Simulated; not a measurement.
# One crystal, many levels of theory: KNbO3 (P4mm), part 2 of 2

What gap does each level of theory give for KNbO3 (P4mm), and in what time?

Density functionals, hybrids and G0W0, plane waves, PAW. Known limits of the many-body steps: finite bands, screening cutoff and k mesh; no spin-orbit coupling in G0W0.

So far. Step 5 (HSE06 on the 4×4×4 mesh): Over mesh and listed points the gap is 2.860 eV, from k = (0.500, 0.500, 0.500) to k = Γ. The least direct gap found is 3.761 eV, at k = Γ. HSE06 against LDA: 2.860 − 1.506 = +1.354 eV. The runs also differ in mesh (6×6×6 and 4×4×4), so how much of this comes from the functional alone is not known. Step 6 (PBE0 on the 4×4×4 mesh): Over mesh and listed points the gap is 3.604 eV, from k = (0.500, 0.500, 0.500) to k = Γ. The least direct gap found is 4.488 eV, at k = Γ.

In doubt: masses and optical values from hybrid runs of this build are listed as unsure (steps 8, 9), which bears on the screening that GW takes from such a start.

### 7. G0W0@LDA, 4×4×4 mesh, 513 empty bands, screening to 230 eV

G0W0 replaces the xc potential by a self-energy built once from the orbitals of the start. Levels are corrected in the window of bands that the input names, at points of the mesh.

This step: G0W0 on LDA, plane waves, PAW.

Contents of input.yaml:

```yaml
crystal:
  lattice:
    - [3.996, 0.0, 0.0]
    - [0.0, 3.996, 0.0]
    - [0.0, 0.0, 4.063]
  atoms:
    - { symbol: K, position: [0.0, 0.0, 0.018] }
    - { symbol: Nb, position: [0.5, 0.5, 0.5] }
    - { symbol: O, position: [0.5, 0.5, 0.044] }
    - { symbol: O, position: [0.5, 0.0, 0.54] }
    - { symbol: O, position: [0.0, 0.5, 0.54] }
kpoints:
  mp_grid: { grid: [4, 4, 4] }
hamiltonian:
  xc: lda
scf:
  occupations: { method: fixed }
gw:
  n_empty_bands: 513
  ecut_chi: 230.0
  qp_bands: [v2, c2]
  qp_kpoints: band_edges
  screening: { model: contour_deformation }
```

Run with:

```
$ dft run input.yaml --threads 2 --pin off --max-ram 92160MiB --backend cuda --events-out ev --progress --plain --runs-dir out --devices 1 --max-vram 13GiB  # rebuilt from the run's record
```

Numbers of over 12 decimals in the logs are rounded to 6 here.

What it wrote:

```text
GPUs: using 1 of 1 available (devices: 1).
[...]
GPU FFT provider: cuFFT
GPU libraries: cuBLAS 13.8.2, cuFFT 12.4.0, cuSOLVER 12.3.4
Crystal: 5 atoms, lattice volume = 64.878 Å³
Basis set: ecut = 420 eV, 1277 PW (Γ)
Bands: 25, of which v1, the nominal top of the filled ones, is band 20 counted from 1 (19 counted from 0)
Symmetry: 8 space group operations
[...]
k-points: 18 of 64 (time reversal used)
[...]
1    22     11.1491   -14.2440    -5.0110   -20.2109  0.7486    12.1240    12.1050  root
[...]
17    19      7.7376   -25.8655     4.3459   -21.0023  0.7106     7.2145     7.2204  root
    17    20      7.9434   -25.9252     4.3736   -21.0734  0.7075     7.4601     7.4652  root
    17    21     13.1706   -14.8364    -6.3457   -22.1718  0.7006    14.1974    14.1604  root
    17    22     13.1706   -14.8364    -6.3457   -22.1718  0.7006    14.1974    14.1604  root
[key lines of the parts left out:]
SCF converged after 8 iterations
Free energy (F): -7610.228302 eV
Fermi energy:    7.943369 eV
```

Run time: 25 s. Hardware: 1 × NVIDIA H100 80GB HBM3 (shared by 6 runs) with 2 threads of AMD EPYC 7R13 (Zen 3), shared host; peak memory 2.1 GiB; 41 s of CPU time.

This step gave:

```yaml
bands_summed: 533
rpa_eps_infinity_on_this_mesh_eigenvalues: 5.024, 6.198, 6.198
plane_waves_in_the_screening_matrix: 487
g0w0_gap_over_the_corrected_points: 2.896 eV
k_of_the_valence_top: -0.5, -0.5, -0.5
k_of_the_conduction_bottom: 0, 0, 0
starting_gap_on_the_mesh: 1.502 eV
z_at_the_valence_top: 0.7075
z_at_the_conduction_bottom: 0.7744
least_direct_g0w0_gap_over_the_corrected_points: 3.785 eV
```

Over 8 of 18 irreducible mesh points the G0W0 gap is 2.896 eV, from k = (-0.500, -0.500, -0.500) to k = Γ. The LDA gap of this run on the mesh is 1.502 eV. The two states that bound the G0W0 gap lie that far apart at the start, so the correction of the gap is 2.896 − 1.502 = +1.394 eV.

### 8. G0W0@HSE06, 4×4×4 mesh, 513 empty bands, screening to 230 eV

This step: G0W0 on HSE06, plane waves, PAW.

input.yaml, as its differences from that of step 7:

```diff
@@ -14,3 +14,3 @@
 hamiltonian:
-  xc: lda
+  xc: hse06
 scf:
```

What it wrote:

```text
GPUs: using 1 of 1 available (devices: 1).
[...]
GPU FFT provider: cuFFT
GPU libraries: cuBLAS 13.8.2, cuFFT 12.4.0, cuSOLVER 12.3.4
Crystal: 5 atoms, lattice volume = 64.878 Å³
Basis set: ecut = 420 eV, 1277 PW (Γ)
Bands: 25, of which v1, the nominal top of the filled ones, is band 20 counted from 1 (19 counted from 0)
Symmetry: 8 space group operations
[...]
k-points: 18 of 64 (time reversal used)
[...]
1    21     10.1840   -12.1877    -4.8984   -17.4443  0.8080    10.5434    10.5421  root
     1    22     11.8888   -13.7034    -4.7859   -18.9540  0.7897    12.3559    12.3534  root
[...]
17    19      7.0339   -25.9973     3.9741   -21.9893  0.7555     6.9999     7.0000  root
    17    20      7.2694   -26.0721     4.0129   -22.0618  0.7532     7.2721     7.2721  root
    17    21     14.1267   -14.5443    -5.7884   -20.7539  0.7521    14.5514    14.5480  root
    17    22     14.1267   -14.5443    -5.7884   -20.7539  0.7521    14.5514    14.5480  root
[key lines of the parts left out:]
Free energy (F): -7799.864987 eV
Fermi energy:    7.269411 eV
```

The job ended after 57 s (1 × NVIDIA H100 80GB HBM3 (shared by 6 runs) with 2 threads; peak memory 2.3 GiB; 70 s of CPU time).

Numbers from this step:

* bands summed: 533
* RPA ε∞ on this mesh (eigenvalues): 3.871, 4.363, 4.363
* plane waves in the screening matrix: 487
* G0W0 gap over the corrected points: 3.214 eV
* k of the valence top: -0.5, -0.5, -0.5
* k of the conduction bottom: 0, 0, 0
* starting gap on the mesh: 2.860 eV
* Z at the valence top: 0.7532
* Z at the conduction bottom: 0.8090
* least direct G0W0 gap over the corrected points: 4.174 eV

Over 8 of 18 irreducible mesh points the G0W0 gap is 3.214 eV, from k = (-0.500, -0.500, -0.500) to k = Γ. The HSE06 gap of this run on the mesh is 2.860 eV. The two states that bound the G0W0 gap lie that far apart at the start, so the correction of the gap is 3.214 − 2.860 = +0.354 eV. G0W0@HSE06 against G0W0@LDA with 533 bands: 3.214 − 2.896 = +0.318 eV, with the same mesh, files and cutoffs, and both edges at the same k points.

### 9. G0W0@PBE0, 4×4×4 mesh, 513 empty bands, screening to 230 eV

This step: G0W0 on PBE0, plane waves, PAW.

input.yaml, as its differences from that of step 8:

```diff
@@ -14,3 +14,3 @@
 hamiltonian:
-  xc: hse06
+  xc: pbe0
 scf:
```

What it wrote:

```text
GPUs: using 1 of 1 available (devices: 1).
[...]
GPU FFT provider: cuFFT
GPU libraries: cuBLAS 13.8.2, cuFFT 12.4.0, cuSOLVER 12.3.4
Crystal: 5 atoms, lattice volume = 64.878 Å³
Basis set: ecut = 420 eV, 1277 PW (Γ)
Bands: 25, of which v1, the nominal top of the filled ones, is band 20 counted from 1 (19 counted from 0)
Symmetry: 8 space group operations
[...]
k-points: 18 of 64 (time reversal used)
[...]
1    21     10.5322   -12.1649    -4.7855   -17.0564  0.8199    10.6383    10.6382  root
     1    22     12.2607   -13.6728    -4.6639   -18.5407  0.8033    12.4650    12.4646  root
[...]
17    19      6.6372   -26.0008     3.8232   -22.3955  0.7702     6.8545     6.8550  root
    17    20      6.8730   -26.0771     3.8623   -22.4698  0.7681     7.1274     7.1281  root
    17    21     14.5201   -14.5318    -5.6049   -20.3260  0.7704    14.7099    14.7094  root
    17    22     14.5201   -14.5318    -5.6049   -20.3260  0.7704    14.7099    14.7094  root
[key lines of the parts left out:]
Free energy (F): -7800.035342 eV
Fermi energy:    6.873047 eV
```

It took 53 s on 1 × NVIDIA H100 80GB HBM3 (shared by 6 runs) with 2 threads; peak memory 2.2 GiB; 68 s of CPU time.

Numbers from this step:

```yaml
bands_summed: 533
rpa_eps_infinity_on_this_mesh_eigenvalues: 3.644, 4.038, 4.038
plane_waves_in_the_screening_matrix: 487
g0w0_gap_over_the_corrected_points: 3.454 eV
k_of_the_valence_top: -0.5, -0.5, -0.5
k_of_the_conduction_bottom: 0, 0, 0
starting_gap_on_the_mesh: 3.604 eV
z_at_the_valence_top: 0.7681
z_at_the_conduction_bottom: 0.8208
least_direct_g0w0_gap_over_the_corrected_points: 4.417 eV
```

Over 8 of 18 irreducible mesh points the G0W0 gap is 3.454 eV, from k = (-0.500, -0.500, -0.500) to k = Γ. The PBE0 gap of this run on the mesh is 3.604 eV. The two states that bound the G0W0 gap lie that far apart at the start, so the correction of the gap is 3.454 − 3.604 = −0.150 eV. G0W0@PBE0 against G0W0@HSE06 with 533 bands: 3.454 − 3.214 = +0.240 eV, with the same mesh, files and cutoffs, and both edges at the same k points. The program's warnings for this run: coarse exchange mesh.

### 10. Gap and time by level

Each gap is the least one over the points named; times are wall times on shared hosts, not benchmarks. A G0W0 time includes the run's own self-consistent start. Runs with listed points see these and the mesh alone, so an edge that moves elsewhere is missed. Rows marked * are further runs, not shown as steps, whose inputs differ from the G0W0 step on the same start in the columns given; solver thresholds can differ too. Symmetry makes (0.500, 0.500, 0.500) and (-0.500, -0.500, -0.500) one point.

| level | mesh | files, cutoff | bands summed, screening | points | gap (eV) | valence top | conduction bottom | least direct gap (eV) | time |
| --- | --- | --- | --- | --- | --- | --- | --- | --- | --- |
| LDA | 6×6×6 | soft_2 PAW, 420 eV | - | mesh and path | 1.506 | (0.500, 0.500, 0.500) | Γ | 2.368 | 3.5 s |
| LDA+SOC | 6×6×6 | soft_2 PAW, 420 eV | - | mesh and listed points | 1.504 | (0.500, 0.500, 0.500) | Γ | 2.344 | 7.4 s |
| r2SCAN | 6×6×6 | soft_2 PAW, 500 eV | - | mesh and listed points | 1.967 | (0.500, 0.500, 0.500) | Γ | 2.844 | 2.4 s |
| HSE06 | 4×4×4 | soft_2 PAW, 420 eV | - | mesh and listed points | 2.860 | (0.500, 0.500, 0.500) | Γ | 3.761 | 12 s |
| PBE0 | 4×4×4 | soft_2 PAW, 420 eV | - | mesh and listed points | 3.604 | (0.500, 0.500, 0.500) | Γ | 4.488 | 12 s |
| G0W0@LDA* | 4×4×4 | soft_2 PAW, 420 eV | 104, 69 eV | 8 of 18 irreducible mesh points | 2.817 | (-0.500, -0.500, -0.500) | Γ | 3.706 | 7 s |
| G0W0@LDA* | 4×4×4 | soft_2 PAW, 420 eV | 258, 138 eV | 8 of 18 irreducible mesh points | 2.814 | (-0.500, -0.500, -0.500) | Γ | 3.708 | 11 s |
| G0W0@LDA | 4×4×4 | soft_2 PAW, 420 eV | 533, 230 eV | 8 of 18 irreducible mesh points | 2.896 | (-0.500, -0.500, -0.500) | Γ | 3.785 | 25 s |
| G0W0@HSE06 | 4×4×4 | soft_2 PAW, 420 eV | 533, 230 eV | 8 of 18 irreducible mesh points | 3.214 | (-0.500, -0.500, -0.500) | Γ | 4.174 | 57 s |
| G0W0@PBE0 | 4×4×4 | soft_2 PAW, 420 eV | 533, 230 eV | 8 of 18 irreducible mesh points | 3.454 | (-0.500, -0.500, -0.500) | Γ | 4.417 | 53 s |

### 11. Summary of results

| Item | Value |
| --- | --- |
| LDA, over mesh and path | 1.506 eV |
| LDA+SOC, over mesh and listed points | 1.504 eV |
| r2SCAN, over mesh and listed points | 1.967 eV |
| HSE06, over mesh and listed points | 2.860 eV |
| PBE0, over mesh and listed points | 3.604 eV |
| G0W0@LDA (533 bands, 4×4×4), over 8 of 18 irreducible mesh points | 2.896 eV |
| G0W0@HSE06, over 8 of 18 irreducible mesh points | 3.214 eV |
| G0W0@PBE0, over 8 of 18 irreducible mesh points | 3.454 eV |
| known limits | finite bands, screening cutoff and k mesh; no spin-orbit coupling in G0W0 |

**Reading.** The rows run from 1.504 eV (LDA+SOC) to 3.604 eV (PBE0). They differ in mesh, plane-wave cutoff, bands and screening cutoff of G0W0 and the points over which the gap was sought as well as in level, so only pairs that share these are like for like. LDA+SOC against LDA: 1.504 − 1.506 = −0.002 eV, with the same mesh, set of files (read in its fully relativistic form for the spin-orbit run) and cutoff, and both edges at the same k points. The spin-orbit run sees mesh and listed points alone, so its gap is an upper bound: the coupling can move an edge off these points, the more so as this crystal has no centre of inversion, and the change over the zone, its sign included where it is small, is not known. PBE0 against HSE06: 3.604 − 2.860 = +0.744 eV, with the same mesh, files and cutoff, and both edges at the same k points. G0W0@HSE06 against G0W0@LDA with 533 bands: 3.214 − 2.896 = +0.318 eV, with the same mesh, files and cutoffs, and both edges at the same k points. G0W0@PBE0 against G0W0@HSE06 with 533 bands: 3.454 − 3.214 = +0.240 eV, with the same mesh, files and cutoffs, and both edges at the same k points. G0W0@LDA (533 bands, 4×4×4) moves the gap of its own start on the mesh by 2.896 − 1.502 = +1.394 eV, between the same two levels. Both edges that LDA shows over mesh and path lie at k points where levels were corrected. Levels at other points were not corrected, so a lower G0W0 gap elsewhere in the zone is not ruled out. G0W0@HSE06 moves the gap of its own start on the mesh by 3.214 − 2.860 = +0.354 eV, between the same two levels. Both edges that HSE06 shows over mesh and listed points lie at k points where levels were corrected. Levels at other points were not corrected, so a lower G0W0 gap elsewhere in the zone is not ruled out. G0W0@PBE0 moves the gap of its own start on the mesh by 3.454 − 3.604 = −0.150 eV, between the same two levels. Both edges that PBE0 shows over mesh and listed points lie at k points where levels were corrected. Levels at other points were not corrected, so a lower G0W0 gap elsewhere in the zone is not ruled out. What spin-orbit coupling does to the G0W0 levels was not computed, so no sum with the G0W0 gap is formed. For G0W0@LDA: from 104 bands and 69 eV to 533 bands and 230 eV the gap moves by 2.896 − 2.817 = +0.079 eV (rung by rung 2.817, 2.814, 2.896 eV); bands and screening cutoff rise together, so their parts are not told apart. The gap turns back along the series (2.817, 2.814, 2.896 eV), so no line is drawn and the limit is not known. The other G0W0 rows are shown at one basis each (533 bands), so their distance from the limit is not known here. For G0W0@PBE0: the program's warnings for this run: coarse exchange mesh. The G0W0 runs are scalar-relativistic. No pair of G0W0 runs that differ in the mesh alone is shown (4×4×4 is a supercell whose nearest images lie 16 Å apart), so the error from the mesh is not known here. G0W0@LDA runs of this series with other atomic data on the same mesh, not shown as steps, give 2.943 eV (hard PAW, 930 eV, 781 bands, screening to 299 eV); where bands and cutoffs differ too, the part of the files is not isolated.

[Paths, hosts, dates, memory and timing lines, banners, echoed tables and standing remarks are left out of the program output.]

[Logs are printed without paths, hosts, clocks, repeated set-up lines and the standing remarks that a program may print on its own settings, such as how far it seeks lower states.]

[Runs of the session that timed out or met a known fault of the program may be left out.]

[Cells called generated may have been cut or substituted from an entry of the Crystallography Open Database or the Materials Project.]

[Hosts, paths, dates, database ids (printed as entryN), source tags and the programs' standing remarks are cut or masked in the printed files.]

[Where an RPA ε∞ is given, it is that of the G0W0 mesh and is not shown converged in it. Names of k-points follow the symmetry that the program found, which can be lower than the space group named. Band edges on a path are those of the sampled points; other points can move an edge, and change direct to indirect where valleys lie close.]

[Hybrid gaps are those of their k-mesh and are not shown converged in it.]
